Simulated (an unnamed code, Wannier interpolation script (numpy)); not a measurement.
**NiPt: cost and accuracy of the Hall conductivities**

Aim: repeat the whole chain for NiPt with tighter settings, and see what each step buys.

Method: PBE, plane waves, spinors with spin–orbit coupling; Wannier interpolation on the unnamed code's states.

Most raw output is cut from this account.

### Step 1. Starting point

It takes space group R-3m (No. 166, trigonal). The conventional cell has a = 2.707 Å, b = 2.707 Å, c = 12.689 Å, α = 90.00°, β = 90.00°, γ = 120.00°. Ni has 6 Pt at 2.63 Å and 6 Ni at 2.71 Å nearest. Nearest to Pt lie 6 Ni at 2.63 Å and 6 Pt at 2.71 Å. Farther neighbours are not listed.

As a file:

```cif
data_structure
_symmetry_space_group_name_H-M 'R-3m:H'
_symmetry_Int_Tables_number 166
_cell_length_a 2.7072
_cell_length_b 2.7072
_cell_length_c 12.6889
_cell_angle_alpha 90.000
_cell_angle_beta 90.000
_cell_angle_gamma 120.000
_cell_volume 80.54
loop_
_atom_site_label
_atom_site_type_symbol
_atom_site_symmetry_multiplicity
_atom_site_Wyckoff_symbol
_atom_site_fract_x
_atom_site_fract_y
_atom_site_fract_z
_atom_site_occupancy
Ni1 Ni 3 a 0.00000 0.00000 0.00000 1
Pt1 Pt 3 b 0.66667 0.33333 0.83333 1
```

The cell is taken from the Materials Project. The cell comes from a database of computed structures and need not be a phase that has been made.

### Step 2. SCF on spinors, the unnamed code

Without spin–orbit coupling the anomalous Hall conductivity of a collinear magnet vanishes, so the run uses two-component states. It also sets the energy scale for the windows of the Wannier step. With the coupling on, the direction of the moments lowers the symmetry and decides which components may be finite. A path through the zone is solved too, as a test for the model.

Starting order: parallel moments, majority spin along (0.00, 0.00, 1.00).

The input, input.yaml:

```yaml
crystal:
  lattice:
    - [1.3535998424, 0.7815012334, 4.2296453483]
    - [-1.3535998424, 0.7815012334, 4.2296453483]
    - [0.0, -1.5630024668, 4.2296453483]
  atoms:
    - { symbol: Ni, position: [0.0, 0.0, 0.0], spin: 1.0, spin_axis: [0.0, 0.0, 1.0] }
    - { symbol: Pt, position: [0.5, 0.5, 0.5] }
kpoints:
  mp_grid: { grid: [7, 7, 7] }
  band_path:
    path:
      - [0.0, 0.0, 0.0]
      - [0.5, 0.5, 0.5]
      - [0.8105739669, 0.1894260331, 0.5]
      - [0.5, -0.1894260331, 0.1894260331]
      - [0.5, 0.0, 0.0]
      - [0.0, 0.0, 0.0]
    npoints: 15
scf:
  occupations: { method: fermi_dirac, width: 0.05 }
  n_extra_bands: 18
  max_iter: 120
hamiltonian:
  xc: pbe
  pseudopotentials: { kind: nc_fr }
magnetization:
  noncollinear: true
  spin_orbit: true
basis:
  ecutwfc: 930.0
output:
  write_bands: true
  eigenvalues: true
checkpoint:
  write: ck
```

Launch:

```sh
> dft run input.yaml --threads 2 --pin off --max-ram 5120MiB --backend cpu --events-out ev --progress --plain --runs-dir out
```

Wall time 60 s (2 threads of Arm Neoverse V1, shared host); peak memory 0.56 GiB; 2 min of CPU time.

This step gave:

```yaml
fermi_energy: 20.80 eV
magnetization: 0.8665 μB
```

The run ends ferromagnetic, in the typed pattern.

The cutoff lies under the one recommended for these potentials, to save time; total energies need not be converged at it.

### Step 3. Overlaps and projections

Hall sums need up to millions of k-points, far too many to solve directly. Wannier functions carry the Hamiltonian from a coarse mesh to any point. States in the frozen window are kept exactly on the mesh, and the wide outer window gives the s and p orbitals states to project on.

Trial orbitals: Ni 4s, Ni 4p, Ni 3d, Pt 6s, Pt 6p and Pt 5d (36 spinor functions). The windows are counted from the Fermi energy of the run before: outer to 44.0 eV above it, frozen to 2.0 eV.

input.yaml, the sections that differ from step 2:

```yaml
kpoints:
  mp_grid: { grid: [7, 7, 7] }
checkpoint:
  read: ck
  post_process_only: true
output:
  wannier:
    kmesh: [5, 5, 5]
    projections:
      - { species: Ni, l: s, shell: 4 }
      - { species: Ni, l: p, shell: 4 }
      - { species: Ni, l: d, shell: 3 }
      - { species: Pt, l: s, shell: 6 }
      - { species: Pt, l: p, shell: 6 }
      - { species: Pt, l: d, shell: 5 }
    seedname: w
    disentanglement:
      window: [10.79, 64.85]
      frozen_window: [10.79, 22.8]
      conv_tol: 1.0e-07
      mix: 0.5
    minimise: true
    conv_tol: 1.0e-05
    max_iter: 1500
    write_tb: true
    ahc: { kmesh: [20, 20, 20], sigma_tolerance_s_per_cm: 25.0 }
# crystal, scf, hamiltonian, magnetization, basis: as in step 2
```

Elapsed: 6.6 min, on 2 threads; peak memory 1.4 GiB; 13 min of CPU time.

Read from the output:

```yaml
gauge_invariant_spread: 23.38 Å²
total_spread: 29.51 Å²
line_searches_of_the_spread: 95
subspace_iterations: 215
mean_miss_of_frozen_states_between_mesh_points: 0.007598 eV
```

### Step 4. Sums over the zone

The Berry curvature peaks sharply where spin–orbit coupling splits states near the Fermi energy, so the sum is repeated on finer meshes, and a temperature smooths the occupation step.

A script picks the subspace from the projections, lowers the spread by a short descent, and takes spin and orbital operators from the orthonormalised projections. Pairs of states closer than 0.02 eV are damped in the spin and orbital sums (the key broadening serves the optics alone). Meshes are rounded to multiples of the Wannier mesh, and the results are averaged over the point group, which imposes its zeros and equalities. The tops of the windows are set anew from the energies on the Wannier mesh. Vectors are given as (σ_yz, σ_zx, σ_xy). The axis is that of the majority spin, which the programs print as a positive magnetization (up less down electrons); the magnetic moment of electrons points against their spin, so papers that count along it give the other sign.

The input, berry.in:

```
seed = w
model = projections
fermi_energy = 20.79798
temperature = 300
threads = 2
electrons = 20
moments = -0.000 -0.000 0.684  -0.000 -0.000 0.177
meshes = 15 15 15  30 30 30  45 45 45
reduce_mesh = true
outer_window = 10.79 63.61
frozen_window = 10.79 22.80
subspace_iterations = 15
spread_steps = 150
start = atomic
broadening = 0.05
plane = -0.0 -0.5 -0.5  0 1 0  0 0 1
plane_points = 61
node_window = 0.2
node_mesh = 14
tight_binding_limit = true
bands_file = bands.tsv
path = 0 0 0  0.5 0.5 0.5  0.81057397 0.18942603 0.5  0.5 -0.18942603 0.18942603  0.5 0 -0  0 0 0
check_window = 1.5
```

Launch:

```sh
> python berry.py berry.in
```

Wall time 79 s (2 threads); peak memory 0.6 GiB; 1.9 min of CPU time.

Counting electrons on the dense mesh moves the Fermi energy by -31 meV from the typed one; the mesh and smearing of the self-consistent run and the miss of the model all enter. All sums of the script use the moved value.

The model follows the run's bands within 1.5 eV of the Fermi energy to 11 meV r.m.s. and 144 meV at worst, inside the 50 and 400 meV that were set as limits.

On the meshes from coarse to fine the Hall conductivity along the spin axis at 300 K reads 448, 487 and 386 S/cm. The last step changes it by about 26 %, so the sum is not converged.

On the meshes from coarse to fine the spin Hall component z:xy at 300 K reads 1667, 1742 and 1770 (hbar/e) S/cm. The last step changes it by about 2 %, so at the Fermi energy the sum has settled for this model.

T = 300 K, mesh [45, 45, 45]. Anomalous Hall conductivity, xy against shift of the Fermi energy, zero at the neutral filling:

```csv
shift of the Fermi energy (eV),"anomalous Hall conductivity, xy (S/cm)"
-1.50,-782
-1.40,-567
-1.35,-332
-1.25,-223
-1.20,-527
-1.10,-948
-1.00,-858
-0.95,-443
-0.85,-330
-0.75,-2720
-0.70,-2481
-0.60,-1377
-0.55,-1160
-0.45,-1131
-0.35,-853
-0.30,-824
-0.20,-1175
-0.10,-425
-0.05,312
0.00,386
0.05,373
0.10,322
0.20,343
0.30,629
0.35,851
0.45,941
0.55,738
0.60,676
0.70,506
0.75,412
0.85,278
0.95,205
1.00,174
1.10,144
1.20,135
1.25,130
1.35,121
1.40,109
1.50,77.2
```

T = 300 K, mesh [45, 45, 45]. Table of spin Hall conductivity, z:xy by shift of the Fermi energy, zero at the neutral filling:

```csv
shift of the Fermi energy (eV),"spin Hall conductivity, z:xy ((hbar/e) S/cm)"
-1.50,-611
-1.35,-642
-1.20,-113
-1.05,226
-0.95,302
-0.80,636
-0.65,1087
-0.50,1446
-0.35,1383
-0.20,1604
-0.05,1796
0.00,1770
0.05,1776
0.20,1922
0.35,1680
0.50,1397
0.65,1113
0.80,766
0.95,609
1.05,536
1.20,455
1.35,391
1.50,360
```

### Step 5. Self-consistent run, the unnamed code

The chain is run anew with the cutoff, the self-consistent mesh, the Wannier mesh and the top of the frozen window raised together, so their effects aren't told apart.

Starting order: parallel moments, majority spin along (0.00, 0.00, 1.00).

input.yaml, the sections that differ from step 3:

```yaml
kpoints:
  mp_grid: { grid: [9, 9, 9] }
  band_path:
    path:
      - [0.0, 0.0, 0.0]
      - [0.5, 0.5, 0.5]
      - [0.8105739669, 0.1894260331, 0.5]
      - [0.5, -0.1894260331, 0.1894260331]
      - [0.5, 0.0, 0.0]
      - [0.0, 0.0, 0.0]
    npoints: 15
basis:
  ecutwfc: 1070.0
output:
  write_bands: true
  eigenvalues: true
checkpoint:
  write: ck
# crystal, scf, hamiltonian, magnetization: as in step 3
```

Launch:

```sh
> dft run input.yaml --threads 2 --pin off --max-ram 5120MiB --backend cpu --events-out ev --progress --plain --runs-dir out
```

The job ended after 1.8 min (2 threads; peak memory 0.82 GiB).

Numbers from this step:

```yaml
fermi_energy: 20.76 eV
magnetization: 0.9494 μB
```

The run ends ferromagnetic, in the typed pattern.

Against the run before, the free energy moves by -563 meV an atom.

### Step 6. The Wannier set

The Wannier step is made anew for this run.

Trial orbitals: Ni 4s, Ni 4p, Ni 3d, Pt 6s, Pt 6p and Pt 5d (36 spinor functions). The windows are counted from the Fermi energy of the run before: outer to 44.0 eV above it, frozen to 3.0 eV.

input.yaml, the sections that differ from step 5:

```yaml
kpoints:
  mp_grid: { grid: [9, 9, 9] }
checkpoint:
  read: ck
  post_process_only: true
output:
  wannier:
    kmesh: [6, 6, 6]
    projections:
      - { species: Ni, l: s, shell: 4 }
      - { species: Ni, l: p, shell: 4 }
      - { species: Ni, l: d, shell: 3 }
      - { species: Pt, l: s, shell: 6 }
      - { species: Pt, l: p, shell: 6 }
      - { species: Pt, l: d, shell: 5 }
    seedname: w
    disentanglement:
      window: [10.8, 64.81]
      frozen_window: [10.8, 23.76]
      conv_tol: 1.0e-07
      mix: 1.0
    minimise: true
    conv_tol: 1.0e-05
    max_iter: 1500
    write_tb: true
    ahc: { kmesh: [18, 18, 18], sigma_tolerance_s_per_cm: 25.0 }
# crystal, scf, hamiltonian, magnetization, basis: as in step 5
```

Elapsed: 21 min, on 2 threads; peak memory 3 GiB; 42 min of CPU time.

Read from the output:

| Item | Value |
| --- | --- |
| gauge-invariant spread | 24.11 Å² |
| total spread | 30.30 Å² |
| line searches of the spread | 72 |
| subspace iterations | 156 |
| mean miss of frozen states between mesh points | 0.004528 eV |

The run warns that some states missed the solver's threshold; the test on the path below shows whether that reached the model.

### Step 7. Berry-phase sums

The script again builds its own model from the overlaps and sums it.

The input, berry.in:

```
seed = w
model = projections
fermi_energy = 20.76205
temperature = 300
threads = 2
electrons = 20
moments = 0.000 0.000 0.755  -0.000 0.000 0.187
meshes = 12 12 12  30 30 30  48 48 48
reduce_mesh = true
outer_window = 10.8 63.58
frozen_window = 10.8 23.76
subspace_iterations = 15
spread_steps = 150
start = atomic
l_leaves_out = 2 5  # p shells of the metals
broadening = 0.05
plane = -0.5 -0.5 -0.0  1 0 0  0 1 0
plane_points = 61
node_window = 0.2
node_mesh = 14
tight_binding_limit = true
bands_file = bands.tsv
path = 0 0 0  0.5 0.5 0.5  0.81057397 0.18942603 0.5  0.5 -0.18942603 0.18942603  0.5 0 -0  0 0 0
check_window = 1.5
```

Launch:

```sh
> python berry.py berry.in
```

It took 1.7 min on 2 threads; peak memory 0.98 GiB.

The model follows the run's bands within 1.5 eV of the Fermi energy to 3.2 meV r.m.s. and 39 meV at worst, inside the 50 and 400 meV that were set as limits.

On the meshes from coarse to fine the Hall conductivity along the spin axis at 300 K reads 621, 349 and 390 S/cm. The last step changes it by about 10 %, so the sum is not converged.

On the meshes from coarse to fine the spin Hall component z:xy at 300 K reads 1263, 1565 and 1588 (hbar/e) S/cm. The last step changes it by about 1 %.

### Step 8. Trends

```csv
run,Hall conductivity along the spin axis (S/cm),spin Hall conductivity ((hbar/e) S/cm),"miss along the path near the Fermi energy, r.m.s. (eV)",core-minutes
"930 eV, SCF 7×7×7, Wannier 5×5×5",386,1770,0.0108,18
"1070 eV, SCF 9×9×9, Wannier 6×6×6",390,1588,0.00316,49
```

The runs together. Table of anomalous Hall conductivity by shift of the Fermi energy, zero at the neutral filling:

```csv
shift of the Fermi energy (eV),"930 eV, SCF 7×7×7, Wannier 5×5×5 (S/cm)","1070 eV, SCF 9×9×9, Wannier 6×6×6 (S/cm)"
-1.50,-782,-851
-1.40,-567,-862
-1.35,-332,-423
-1.25,-223,-213
-1.20,-527,-412
-1.10,-948,-713
-1.00,-858,-552
-0.95,-443,-898
-0.85,-330,-2214
-0.75,-2720,-2308
-0.70,-2481,-1903
-0.60,-1377,-1247
-0.55,-1160,-1088
-0.45,-1131,-944
-0.35,-853,-717
-0.30,-824,-664
-0.20,-1175,-298
-0.10,-425,264
-0.05,312,165
0.00,386,390
0.05,373,593
0.10,322,456
0.20,343,442
0.30,629,664
0.35,851,790
0.45,941,813
0.55,738,729
0.60,676,754
0.70,506,585
0.75,412,459
0.85,278,280
0.95,205,229
1.00,174,208
1.10,144,173
1.20,135,150
1.25,130,135
1.35,121,109
1.40,109,104
1.50,77.2,91.4
```

### Step 9. Results

```
Hall conductivity along the spin axis, 930 eV, SCF 7×7×7, Wannier 5×5×5  : 386 S/cm, in doubt
Hall conductivity along the spin axis, 1070 eV, SCF 9×9×9, Wannier 6×6×6 : 390 S/cm, in doubt
```

What this shows: From the first to the last of the runs compared the Hall conductivity along the spin axis goes from 386 to 390 S/cm, at 2.8 times the cost; the last two runs differ by about 4, less than the last mesh step of their own sums (101), so at the Fermi energy no effect of these settings is shown. In doubt for 930 eV, SCF 7×7×7, Wannier 5×5×5: the Hall value (not converged in the mesh). In doubt for 1070 eV, SCF 9×9×9, Wannier 6×6×6: the Hall value (not converged in the mesh; on the coarsest mesh the averaging over the point group removed a part that isn't small against it). 1 further run of the series didn't reach a zone sum or differed in other settings, and is left out. The key l_leaves_out is set in some of the runs alone, so the orbital Hall values in their logs rest on different operators. The spin Hall value goes 1770 → 1588. Even the last cutoff lies under the one recommended for the potentials. The net moment goes 0.87 → 0.95 μB, and the miss along the path 11 → 3.2 meV. Only the intrinsic part is computed; wherever there are carriers, scattering adds side-jump and skew parts of either sign. The typed magnetic state was kept; it was not shown to be the lowest, and a real sample may order otherwise. The cell comes from a database of computed structures and need not be a phase that has been made.

[Logs and program files are shortened in this print: banners, set-up blocks, solver, clock and traceback lines can be left out without a mark of their own.]

[Logs are printed without paths, hosts, clocks, repeated set-up lines and the standing remarks that a program may print on its own settings, such as how far it seeks lower states.]

[Hosts, paths, dates, database ids (printed as entryN), source tags and the programs' standing remarks are cut or masked in the printed files.]

[Where a cell is said to come from a database of computed structures, the database is the Materials Project.]

[Lattice constants of own cells that a recipe calls measured were typed without a cited source.]
